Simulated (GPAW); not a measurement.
An input for GPAW 26.7.0 (Bi2SO2 (Pnnm)):

```python
import json
import numpy as np
from gpaw.mpi import world
from ase import Atoms
from gpaw import GPAW, PW, FermiDirac

atoms = Atoms(['Bi', 'Bi', 'Bi', 'Bi', 'S', 'S', 'O', 'O', 'O', 'O'],
    cell=[[3.8772959500, 0.0000000000, 0.0000000000],
      [0.0000000000, 11.9636884400, 0.0000000000],
      [0.0000000000, 0.0000000000, 3.8426028900]],
    scaled_positions=[[0.4193374000, 0.8561208300, 0.5000000000],
      [0.5806626000, 0.1438791700, 0.5000000000],
      [0.9193374000, 0.6438791700, 0.0000000000],
      [0.0806626000, 0.3561208300, 0.0000000000],
      [0.0000000000, 0.0000000000, 0.0000000000],
      [0.5000000000, 0.5000000000, 0.5000000000],
      [0.4409972500, 0.7491085300, 0.0000000000],
      [0.5590027500, 0.2508914700, 0.0000000000],
      [0.9409972500, 0.7508914700, 0.5000000000],
      [0.0590027500, 0.2491085300, 0.5000000000]],
    pbc=(True, True, True))
calc = GPAW(mode=PW(600),
    xc='LDA',
    kpts={'size': (6, 2, 6), 'gamma': True},
    occupations=FermiDirac(0.001),
    nbands=-11,
    convergence={'density': 1e-6, 'bands': -3},
    maxiter=100,
    txt='gs.txt')
atoms.calc = calc
res = {'energy': atoms.get_potential_energy()}
kpts = calc.get_ibz_k_points()
res['kpts'] = kpts
res['eigenvalues'] = [calc.get_eigenvalues(kpt=k) for k in range(len(kpts))]
res['n_electrons'] = calc.get_number_of_electrons()
calc.write('gs.gpw')

if world.rank == 0:
    with open('result.json', 'w') as f:
        json.dump(res, f, default=lambda x: x.tolist())
```

```sh
mpirun -n 8 gpaw python run.py
```

Q: Estimate wall time and host memory on 8 MPI ranks of Intel Xeon Platinum 8488C (Sapphire Rapids), shared host.

It took 72 s; on shared hardware allow 36 s to 2.4 min. Peak host memory was 2.2 GiB.

[Paths, hosts, dates, memory and timing lines, banners, echoed tables and standing remarks are left out of the program output.]

[Logs are printed without paths, hosts, clocks, repeated set-up lines and the standing remarks that a program may print on its own settings, such as how far it seeks lower states.]

[Runs of the session that timed out or met a known fault of the program may be left out.]

[Hosts, paths, dates, database ids (printed as entryN), source tags and the programs' standing remarks are cut or masked in the printed files.]
